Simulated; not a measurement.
## GdTe: which magnetic order is lowest

Does GdTe prefer parallel or opposed moments?

Method: PBEsol with U = 6 eV on Gd f; plane-wave spin-polarised DFT, collinear, default PAW files, self-consistent single point.

In doubt: couplings from runs with rigid moments are approximate, which bears on exchange couplings and what follows from them.

## 1. Set-up

The structure is cubic, space group Fm-3m (No. 225). Conventional cell: a = 6.226 Å, b = 6.226 Å, c = 6.226 Å, α = 90.00°, β = 90.00°, γ = 90.00°. Gd has 6 Te at 3.11 Å nearest. Te has 6 Gd at 3.11 Å nearest. Farther neighbours and most contacts between anions are not listed.

## 2. Start 1: ferro +

The first start has every moment pointing the same way.

Contents of input.yaml:

```yaml
crystal:
  lattice:
    - [0.0, 3.1129287316, 3.1129287316]
    - [3.1129287316, 0.0, 3.1129287316]
    - [3.1129287316, 3.1129287316, 0.0]
  atoms:
    - { symbol: Gd, position: [0.0, 0.0, 0.0], spin: 7.0 }
    - { symbol: Te, position: [0.5, 0.5, 0.5] }
magnetization:
  spin_polarized: true
kpoints:
  mp_grid: { grid: [8, 8, 8] }
hamiltonian:
  xc: pbesol
  hubbard: { sites: [{ species: Gd, l: f, u_eff: 6.0 }] }
scf:
  occupations: { method: fermi_dirac, width: 0.1 }
  lower_state_search: "off"
checkpoint:
  write: ground.run
  compress: false
  write_wavefunctions: false
  write_every: 100000
```

Command:

```sh
$ dft run input.yaml --threads 4 --pin off --max-ram 8192MiB --backend cpu --events-out ev --progress --plain --runs-dir out
```

Numbers of over 12 decimals in the logs are rounded to 6 here.

Log:

```text
Gd: projections on atomic orbitals take those of the free atom [Kr 4d10] 4f7 5s2 5p6 5d1 6s2, of charge +0.00 (hamiltonian.pseudopotentials.projection_atoms); the dataset's partial waves leave at most 2.5e-4 of an orbital's norm unspanned inside its sphere
Te: projections on atomic orbitals take those of the free atom [Kr] 4d10 5s2 5p4, of charge +0.00 (hamiltonian.pseudopotentials.projection_atoms); the dataset's partial waves leave at most 7.8e-6 of an orbital's norm unspanned inside its sphere
Engine: dft, x86_64-unknown-linux-gnu
Pseudopotentials: kind: paw
Pseudopotential: Gd, paw, valence charge 18, recommended cutoff 420 eV (normal), Gd.paw
Pseudopotential: Te, paw, valence charge 16, recommended cutoff 420 eV (normal), Te.paw
Functional definition: PBEsol
  exchange = pbesol_x
  correlation = pbesol_c
Crystal: 2 atoms, lattice volume = 60.331 Å³
Basis set: ecut = 420 eV, 1243 PW (Γ)
Bands: 25, of which v1, the nominal top of the filled ones, is band 17 counted from 1 (16 counted from 0)
Symmetry: 48 space group operations
Space group: Fm-3m (ITA 225), of the structure as read, at distance tolerance 3.9e-5 Å
Magnetic group: BNS 225.116 (UNI 1618), of the structure as read, at distance tolerance 3.9e-5 Å
k-points: 29 of 512
Non-local potential: Gd, projectors of the file, l = 0: 3, l = 1: 2, l = 2: 2, l = 3: 3
Non-local potential: Te, projectors of the file, l = 0: 2, l = 1: 2, l = 2: 2, l = 3: 2
PAW form: soft (Blöchl's): semilocal exchange-correlation on the pseudo side does not see the compensation charge
PAW frozen core: Gd, regenerated for the run's functional, and the local potential with it (the file was generated under x = pbe(κ = 0.804, μ = 0.219515), c = pbe(β = 0.066725))
PAW frozen core: Te, regenerated for the run's functional, and the local potential with it (the file was generated under x = pbe(κ = 0.804, μ = 0.219515), c = pbe(β = 0.066725))
PAW one-centre angular grid: Gd, 590 points (default); XC on 64 Gauss nodes
PAW one-centre angular grid: Te, 590 points (default); XC on 64 Gauss nodes
Initial density: superposition of atomic densities (chi_scale 0.1, normalization cell, long waves kept (reshape's long-wave potential 0.00 eV rms))
Starting moments: Σ|m| = 7 μB on 1 of 2 sites
Initial wavefunctions: pseudopotential atomic-orbital guess
Functional: x = pbesol(κ = 0.804, μ = 0.123457), c = pbesol(β = 0.046)
SCF iter   1: F=—  HF=-16129.563598 eV  |F-HF|=—  |Δ(HF+E_count)|=         —  Δρ=1.95e-1 (↑1.91e-1 ↓1.95e-1)  dr2=1.80e0  dr2_m=2.04e1  M=7.424 μB ∫|m|=7.623 μB  β_m=1.00  ethr=3.10e-3  ⟨swp⟩=6.2  Hψ=14702  notcnv=0
automatic band count: the SCF goes on with 29 bands, as 25 were too few: the levels above may hold too much charge
preconditioner: auto → Kerker (q_TF=auto, 2.480 Å⁻¹)  [metal: Δε(μ)=0.029 eV  Ē_g=9.888 eV  σ=0.100 eV  W_gap=0.07  n_scr=14 (ndim 8)  ℏωp=19.1 eV  f_vac=0.000  D(μ)=2.53/eV (n_scr^D=14)]
spin=Collinear: Kerker preconditioning applied to the charge; magnetization (m = ρ↑ − ρ↓) channel mixes plain (no charge-response kernel on spin).
SCF iter   2: F=—  HF=-16126.014650 eV  |F-HF|=—  |Δ(HF+E_count)|=    3.55e0  Δρ=3.17e-2 (↑1.78e-2 ↓3.17e-2)  dr2=7.28e-1  dr2_m=2.19e-1  M=7.344 μB ∫|m|=7.505 μB  β_m=1.00  ethr=3.10e-3  ⟨swp⟩=2.2  Hψ=3779  notcnv=0  defer=82
SCF iter   3: F=—  HF=-16128.575086 eV  |F-HF|=—  |Δ(HF+E_count)|=    2.56e0  Δρ=6.70e-3 (↑6.05e-3 ↓6.70e-3)  dr2=1.32e-1  dr2_m=1.57e-3  M=7.269 μB ∫|m|=7.390 μB  β_m=0.30  ethr=2.14e-3  ⟨swp⟩=2.1  Hψ=2921  notcnv=0  defer=81
SCF iter   4: F=—  HF=-16130.491525 eV  |F-HF|=—  |Δ(HF+E_count)|=    1.92e0  Δρ=3.68e-3 (↑3.00e-3 ↓3.68e-3)  dr2=1.66e-3  dr2_m=5.67e-3  M=7.293 μB ∫|m|=7.398 μB  β_m=1.00  ethr=3.89e-4  ⟨swp⟩=2.7  Hψ=3623  notcnv=0  defer=75
SCF iter   5: F=—  HF=-16131.264794 eV  |F-HF|=—  |Δ(HF+E_count)|=   7.73e-1  Δρ=1.63e-3 (↑1.63e-3 ↓8.73e-4)  dr2=3.37e-3  dr2_m=3.14e-4  M=7.289 μB ∫|m|=7.382 μB  β_m=0.30  ethr=4.88e-6  ⟨swp⟩=2.6  Hψ=3244  notcnv=0  defer=71
SCF iter   6: F=—  HF=-16131.694549 eV  |F-HF|=—  |Δ(HF+E_count)|=   4.30e-1  Δρ=2.22e-3 (↑2.22e-3 ↓8.40e-4)  dr2=3.14e-3  dr2_m=8.82e-4  M=7.293 μB ∫|m|=7.383 μB  β_m=1.00  ethr=4.88e-6  ⟨swp⟩=2.8  Hψ=3315  notcnv=0  defer=71
SCF iter   7: F=—  HF=-16131.901821 eV  |F-HF|=—  |Δ(HF+E_count)|=   2.07e-1  Δρ=6.78e-4 (↑6.78e-4 ↓6.43e-4)  dr2=5.34e-4  dr2_m=2.25e-5  M=7.294 μB ∫|m|=7.381 μB  β_m=1.00  ethr=4.88e-6  ⟨swp⟩=2.3  Hψ=3380  notcnv=0  defer=71
SCF iter   8: F=—  HF=-16132.003830 eV  |F-HF|=—  |Δ(HF+E_count)|=   1.02e-1  Δρ=5.74e-4 (↑5.74e-4 ↓4.84e-4)  dr2=3.47e-4  dr2_m=2.16e-5  M=7.294 μB ∫|m|=7.379 μB  β_m=1.00  ethr=1.57e-6  ⟨swp⟩=2.0  Hψ=2906  notcnv=0  defer=71
SCF iter   9: F=—  HF=-16132.052192 eV  |F-HF|=—  |Δ(HF+E_count)|=   4.84e-2  Δρ=7.17e-4 (↑7.17e-4 ↓1.08e-4)  dr2=2.79e-4  dr2_m=6.22e-5  M=7.296 μB ∫|m|=7.380 μB  β_m=1.00  ethr=1.02e-6  ⟨swp⟩=2.2  Hψ=3041  notcnv=0  defer=71
SCF iter  10: F=—  HF=-16132.076565 eV  |F-HF|=—  |Δ(HF+E_count)|=   2.44e-2  Δρ=1.33e-4 (↑1.00e-4 ↓1.33e-4)  dr2=1.39e-5  dr2_m=2.09e-6  M=7.297 μB ∫|m|=7.381 μB  β_m=0.30  ethr=8.19e-7  ⟨swp⟩=2.0  Hψ=2857  notcnv=0  defer=71
Mixer restart at iter 10: flushing history
spin-set hold released at iteration 10 (site moments contracting): the magnetisation degrees of freedom join the quasi-Newton model from the next iteration; the mixer history was flushed
SCF iter  11: F=—  HF=-16132.088296 eV  |F-HF|=—  |Δ(HF+E_count)|=   1.17e-2  Δρ=1.69e-4 (↑9.26e-5 ↓1.69e-4)  dr2=5.93e-6  dr2_m=7.95e-6  M=7.297 μB ∫|m|=7.381 μB  β_m=0.65  ethr=4.08e-8  ⟨swp⟩=2.1  Hψ=2984  notcnv=0  defer=71
SCF iter  12: F=—  HF=-16132.100038 eV  |F-HF|=—  |Δ(HF+E_count)|=   1.17e-2  Δρ=1.85e-4 (↑1.85e-4 ↓9.67e-5)  dr2=8.20e-6  dr2_m=1.05e-5  M=7.297 μB ∫|m|=7.381 μB  β_m=0.82  ethr=1.75e-8  ⟨swp⟩=3.1  Hψ=3763  notcnv=0  defer=71
SCF iter  13: F=—  HF=-16132.100041 eV  |F-HF|=—  |Δ(HF+E_count)|=   3.30e-6  Δρ=3.83e-5 (↑3.83e-5 ↓2.91e-5)  dr2=8.34e-7  dr2_m=5.00e-7  M=7.298 μB ∫|m|=7.381 μB  β_m=0.91  ethr=1.75e-8  ⟨swp⟩=2.0  Hψ=2238  notcnv=0  defer=71
SCF iter  14: F=—  HF=-16132.100041 eV  |F-HF|=—  |Δ(HF+E_count)|=   1.32e-7  Δρ=1.60e-5 (↑1.60e-5 ↓7.65e-6)  dr2=3.52e-7  dr2_m=1.90e-8  M=7.298 μB ∫|m|=7.382 μB  β_m=0.71  ethr=2.45e-9  ⟨swp⟩=2.2  Hψ=2557  notcnv=0  defer=71
SCF iter  15: F=-16132.100041 eV  HF=-16132.100041 eV  |F-HF|=8.11e-10  |Δ(HF+E_count)|=   3.69e-7  Δρ=5.01e-6 (↑3.20e-6 ↓5.01e-6)  dr2=3.91e-8  dr2_m=4.08e-9  M=7.298 μB ∫|m|=7.382 μB  ethr=2.94e-10  ⟨swp⟩=1.4  Hψ=4525  notcnv=0
SCF 1 converged in 15 iterations: F = -16132.100041 eV  dr2 = 3.91e-8
  greatest PAW one-centre occupation: 0.998 electrons in one spin orbital (limit 2), on the Te atom at site 1 (counted from 0), in its partial waves of l = 2
SCF converged after 15 iterations
Magnetization: 7.2983 μB (20.6491 up, 13.3509 down)
Absolute magnetization: 7.3823 μB (∫|ρ↑−ρ↓|, with the PAW one-centre terms)
Spin contamination: 0.0138 ħ² per cell (⟨S²⟩ above its minimum at these occupations)
Per-site moments (μB) at R_I (Å): [(7.150292, 1.284083101785), (-0.039752, 1.284083101785)]
Free energy (F): -16132.100041 eV
Harris-Foulkes:  -16132.100041 eV  (|F-HF|=8.11e-10)
Internal energy: -16132.064153 eV  (E = F + TS)
E sigma→0 (E₀):  -16132.082097 eV
Entropy (-TS):   -0.035888 eV (-17.944 meV/atom)
Fermi energy:    12.893911 eV
--- Per-component energies (eV) ---
  E_band       = -280.738800
  E_kinetic    = 586.737061
  E_local      = -3241.138468  (includes V_loc(G=0)·N_el)
  E_nonlocal   = -18.904470
  E_hartree    = 1628.499958
  E_xc         = -356.647519
  E_vxc        = -358.799472  (∫ρ·V_xc dr)
  E_hubbard    = 0.081660  (on-site DFT+U / exact-exchange correction)
  E_vhub       = -20.904939  (the Hubbard potential's part of the band-sum identity)
  E_paw        = -10930.622584  (= ΣΔE_a)
  E_vpaw       = -484.737852  (= ΣTr[D̂ρ^β])
  E_aug_tail   = -0.000189  (compensation charges beyond the density's cutoff)
  E_ewald      = -3801.105589
  E_core_change = 1.035986  (= ΣΔE_core)
  E_smearing   = -0.035888  (= −TS)
  E_closure    = -0.000000  (closes the sum)
  Σ components = -16132.100041   (vs F -16132.100041, Δ=0.00e0)
Occupation matrices written to <dir>
```

Run time: 4.4 s. Hardware: 4 threads of Intel Xeon Platinum 8488C (Sapphire Rapids), shared host; peak memory 0.55 GiB; 14 s of CPU time.

Reading the cycles: dr2 is the Hartree energy of the density residual (eV), the measure of convergence; HF is the Harris–Foulkes estimate of the energy, which meets the free energy F at convergence.

Site moment by atom:

```csv
atom,site moment (μB)
Gd1,7.15
Te2,-0.04
```

The run ends ferromagnetic, with moments up to 7.15 μB.

## 3. Order 2, typed as antiferro q=(0,1/2,1/2) +−

Wavevectors q are in fractions of the reciprocal vectors of the first cell as typed.

Opposed moments come next; the k mesh has the same density, so that energies compare.

This order needs a doubled cell of 4 atoms.

input.yaml, the sections that differ from step 2:

```yaml
crystal:
  lattice:
    - [0.0, 3.1129287316, 3.1129287316]
    - [6.2258574632, 0.0, 6.2258574632]
    - [6.2258574632, 3.1129287316, 3.1129287316]
  atoms:
    - { symbol: Gd, position: [0.0, 0.0, 0.0], spin: 7.0 }
    - { symbol: Gd, position: [0.0, 0.5, 0.0], spin: -7.0 }
    - { symbol: Te, position: [0.5, 0.0, 0.5] }
    - { symbol: Te, position: [0.5, 0.5, 0.5] }
kpoints:
  mp_grid: { grid: [8, 4, 8] }
output:
  write_density: true
  write_potential: true
  elf: true
  volumetric_format: npy
# magnetization, hamiltonian, scf, checkpoint: as in step 2
```

Log:

```text
basis.fft_grid_basis auto: the FFT boxes are laid along the combinations [[1, 0, 0], [-1, 1, 0], [0, -1, 1]] of the cell's own vectors, 4.402, 7.625 and 4.402 Å long. The dense box has 30×54×30 points. Along the cell's own vectors, as sized, it would have 30×60×54, 2.00 times as many. basis.fft_grid_basis: typed keeps the cell's own vectors: state it where this run's energies or levels are differenced outside the eng [...]
[...]
Crystal: 4 atoms, lattice volume = 120.661 Å³
Basis set: ecut = 420 eV, 2405 PW (Γ), FFT grids on a1, −a1+a2, −a2+a3
Bands: 50, of which v1, the nominal top of the filled ones, is band 34 counted from 1 (33 counted from 0)
Symmetry: 16 space group operations
[...]
k-points: 39 of 256
[...]
Starting moments: Σ|m| = 14 μB on 2 of 4 sites
Starting magnetic order: antiferromagnet; a translation exchanges its spin sublattices: spin-degenerate at every k-point
[...]
SCF iter   1: F=—  HF=-32259.259441 eV  |F-HF|=—  |Δ(HF+E_count)|=         —  Δρ=1.91e-1 (↑1.91e-1 ↓1.91e-1)  dr2=3.81e0  dr2_m=4.01e1  M=0.000 μB ∫|m|=14.974 μB  β_m=1.00  ethr=3.10e-3  ⟨swp⟩=6.3  Hψ=7040  notcnv=0
[...]
SCF iter  16: F=-32264.197491 eV  HF=-32264.197491 eV  |F-HF|=4.67e-9  |Δ(HF+E_count)|=   5.68e-8  Δρ=1.33e-6 (↑1.33e-6 ↓1.33e-6)  dr2=7.30e-9  dr2_m=1.54e-10  M=0.000 μB ∫|m|=14.639 μB  ethr=9.09e-11  ⟨swp⟩=4.1  Hψ=5590  notcnv=0
SCF 1 converged in 16 iterations: F = -32264.197491 eV  dr2 = 7.30e-9
[...]
SCF converged after 16 iterations
Magnetization: 0.0000 μB (34.0000 up, 34.0000 down)
Absolute magnetization: 14.6399 μB (∫|ρ↑−ρ↓|, with the PAW one-centre terms)
[...]
Per-site moments (μB) at R_I (Å): [(7.138759, 1.284083), (-7.138759, 1.284083101785), (0.012690, 1.284083101785), (-0.012690, 1.284083)]
Free energy (F): -32264.197491 eV
[...]
Internal energy: -32264.110446 eV  (E = F + TS)
E sigma→0 (E₀):  -32264.153968 eV
Entropy (-TS):   -0.087045 eV (-21.761 meV/atom)
Fermi energy:    12.875623 eV
[...]
--- Band table (eV; the first three rows and the last of 78) ---
  k-point 0 ↑: bands = [... 30 lower, 10.7297, 10.7297, 10.7319, 11.0134, 12.6442, 12.6442, 12.7439, 13.1804, ... 12 higher]
  k-point 1 ↑: bands = [... 30 lower, 9.7616, 10.2340, 10.2374, 11.5616, 12.8396, 12.8761, 12.9689, 13.8434, ... 12 higher]
  k-point 2 ↑: bands = [... 30 lower, 9.2220, 9.5024, 9.5033, 12.4969, 13.1130, 13.4168, 13.5270, 14.6108, ... 12 higher]
  k-point 38 ↓: bands = [... 30 lower, 8.5562, 8.6342, 8.6342, 13.3394, 13.3394, 14.0527, 14.0723, 14.0723, ... 12 higher]
Occupation matrices written to <dir>
```

Elapsed: 9.4 s, on 4 threads; peak memory 0.89 GiB; 34 s of CPU time.

Site moment by atom:

| atom | site moment (μB) |
| --- | --- |
| Gd1 | 7.14 |
| Gd2 | -7.14 |
| Te3 | 0.01 |
| Te4 | -0.01 |

The run ends antiferromagnetic, with moments up to 7.14 μB, 0.648 meV an atom above the first run in free energy.

## 4. Start 3: antiferro q=(0,0,1/2) +−

A self-consistent run from these starting moments shows which magnetic state they lead to.

This order needs a doubled cell of 4 atoms.

This run holds the same structure in another cell (b 8.805 → 4.402 Å, c 7.625 → 8.805 Å, α 30.0 → 60.0°, β 54.7 → 60.0°).

input.yaml, the sections that differ from step 3:

```yaml
crystal:
  lattice:
    - [0.0, 3.1129287316, 3.1129287316]
    - [3.1129287316, 0.0, 3.1129287316]
    - [6.2258574632, 6.2258574632, 0.0]
  atoms:
    - { symbol: Gd, position: [0.0, 0.0, 0.0], spin: 7.0 }
    - { symbol: Gd, position: [0.0, 0.0, 0.5], spin: -7.0 }
    - { symbol: Te, position: [0.5, 0.5, 0.25] }
    - { symbol: Te, position: [0.5, 0.5, 0.75] }
kpoints:
  mp_grid: { grid: [8, 8, 4] }
# magnetization, hamiltonian, scf, checkpoint: as in step 3
# output: removed
```

Log:

```text
[...]
Crystal: 4 atoms, lattice volume = 120.661 Å³
Basis set: ecut = 420 eV, 2413 PW (Γ)
Bands: 50, of which v1, the nominal top of the filled ones, is band 34 counted from 1 (33 counted from 0)
Symmetry: 12 space group operations
[...]
k-points: 35 of 256
[...]
Starting moments: Σ|m| = 14 μB on 2 of 4 sites
[...]
Per-site moments (μB) at R_I (Å): [(7.200438, 1.284083), (-7.200438, 1.284083101785), (-2.648830571681021e-16, 1.284083101785), (2.4759669890989054e-16, 1.284083)]
Free energy (F): -32264.244851 eV
[...]
Internal energy: -32264.165265 eV  (E = F + TS)
E sigma→0 (E₀):  -32264.205058 eV
Entropy (-TS):   -0.079586 eV (-19.896 meV/atom)
Fermi energy:    12.852525 eV
[...]
Occupation matrices written to <dir>
[key lines of the parts left out:]
SCF converged after 13 iterations
Magnetization: 0.0000 μB (34.0000 up, 34.0000 down)
```

Wall time 5.9 s (4 threads); peak memory 0.85 GiB.

Site moment by atom:

| atom | site moment (μB) |
| --- | --- |
| Gd1 | 7.20 |
| Gd2 | -7.20 |
| Te3 | 0.00 |
| Te4 | 0.00 |

The run ends antiferromagnetic, with moments up to 7.20 μB, 11.2 meV an atom below the first run in free energy.

## 5. Energies of the orders

Lowest of the starts tried; no proof of the ground state. Ranking, by row:

```
               typed order        final state  order kept  energy over the lowest (meV an atom)  energy (meV a magnetic atom)  largest moment (μB)  net moment (μB a cell)  atoms
  antiferro q=(0,0,1/2) +-  antiferromagnetic         yes                                     0                             0                  7.2                       0      4
                   ferro +      ferromagnetic         yes                                 11.19                         22.39                 7.15                   7.298      2
antiferro q=(0,1/2,1/2) +-  antiferromagnetic         yes                                 11.84                         23.68                7.139                       0      4
```

## 6. Check by the couplings

Couplings from a run on the lowest state (rigid moments), the nearest shells, then any above a tenth of the largest J:

```
 pair  distance (Å)  mean J (meV)  range within the shell (meV)
Gd–Gd          4.40        -0.501                          0.26
Gd–Gd          6.23         -1.89                             0
Gd–Gd          7.63         0.211                         0.049
Gd–Gd          8.80        0.0140                         0.069
Gd–Gd          9.84         0.162                        0.0069
```

With E = −Σ J e·e over ordered pairs, summed pair by pair out to 10.78 Å, the orders cost (meV a magnetic atom):

| typed order | self-consistent | from the couplings |
| --- | --- | --- |
| antiferro q=(0,0,1/2) +- | 0.0 | 0.0 |
| ferro + | 22.4 | 21.1 |
| antiferro q=(0,1/2,1/2) +- | 23.7 | 25.0 |

## 7. Results

```yaml
lowest_state_found: antiferromagnetic (typed antiferro q=(0,0,1/2) +−)
largest_site_moment_in_that_state: 7.20 μB
net_moment_a_cell_in_that_state: 0 μB
next_state: ferromagnetic, 22.4 meV a magnetic atom higher
```

Of the runs that finished, the antiferromagnetic state from the start «antiferro q=(0,0,1/2) +−» lies lowest, with moments up to 7.20 μB, 22 meV a magnetic atom below the next, a ferromagnetic state. The moments on Gd change by no more than 1 % between the orders, so they keep their size. The couplings rank the orders as the self-consistent runs do; the largest miss is 1.33 meV, on an order at 22.4 meV.

**Limits.** Only free energies at a smearing of 0.1 eV are compared; with states at the Fermi level the differences shift at zero width. Only 3 distinct end states were reached, which is no proof of the ground state: further patterns and wavevectors are not in the ranking. The cell is a computed entry of a database, at its computed volume; whether it is the phase that this substance takes at low temperature was not checked, so the results belong to this structure alone. The program's own search for lower states was off in the run that this rests on. The 4f shell is half filled, so it carries no orbital moment to first order.

[Logs and program files are shortened in this print: banners, set-up blocks, solver, clock and traceback lines can be left out without a mark of their own.]

[Logs are printed without paths, hosts, clocks, repeated set-up lines and the standing remarks that a program may print on its own settings, such as how far it seeks lower states.]

[Hosts, paths, dates, database ids (printed as entryN), source tags and the programs' standing remarks are cut or masked in the printed files.]

[Where a cell is said to come from a database of computed structures, the database is the Materials Project.]
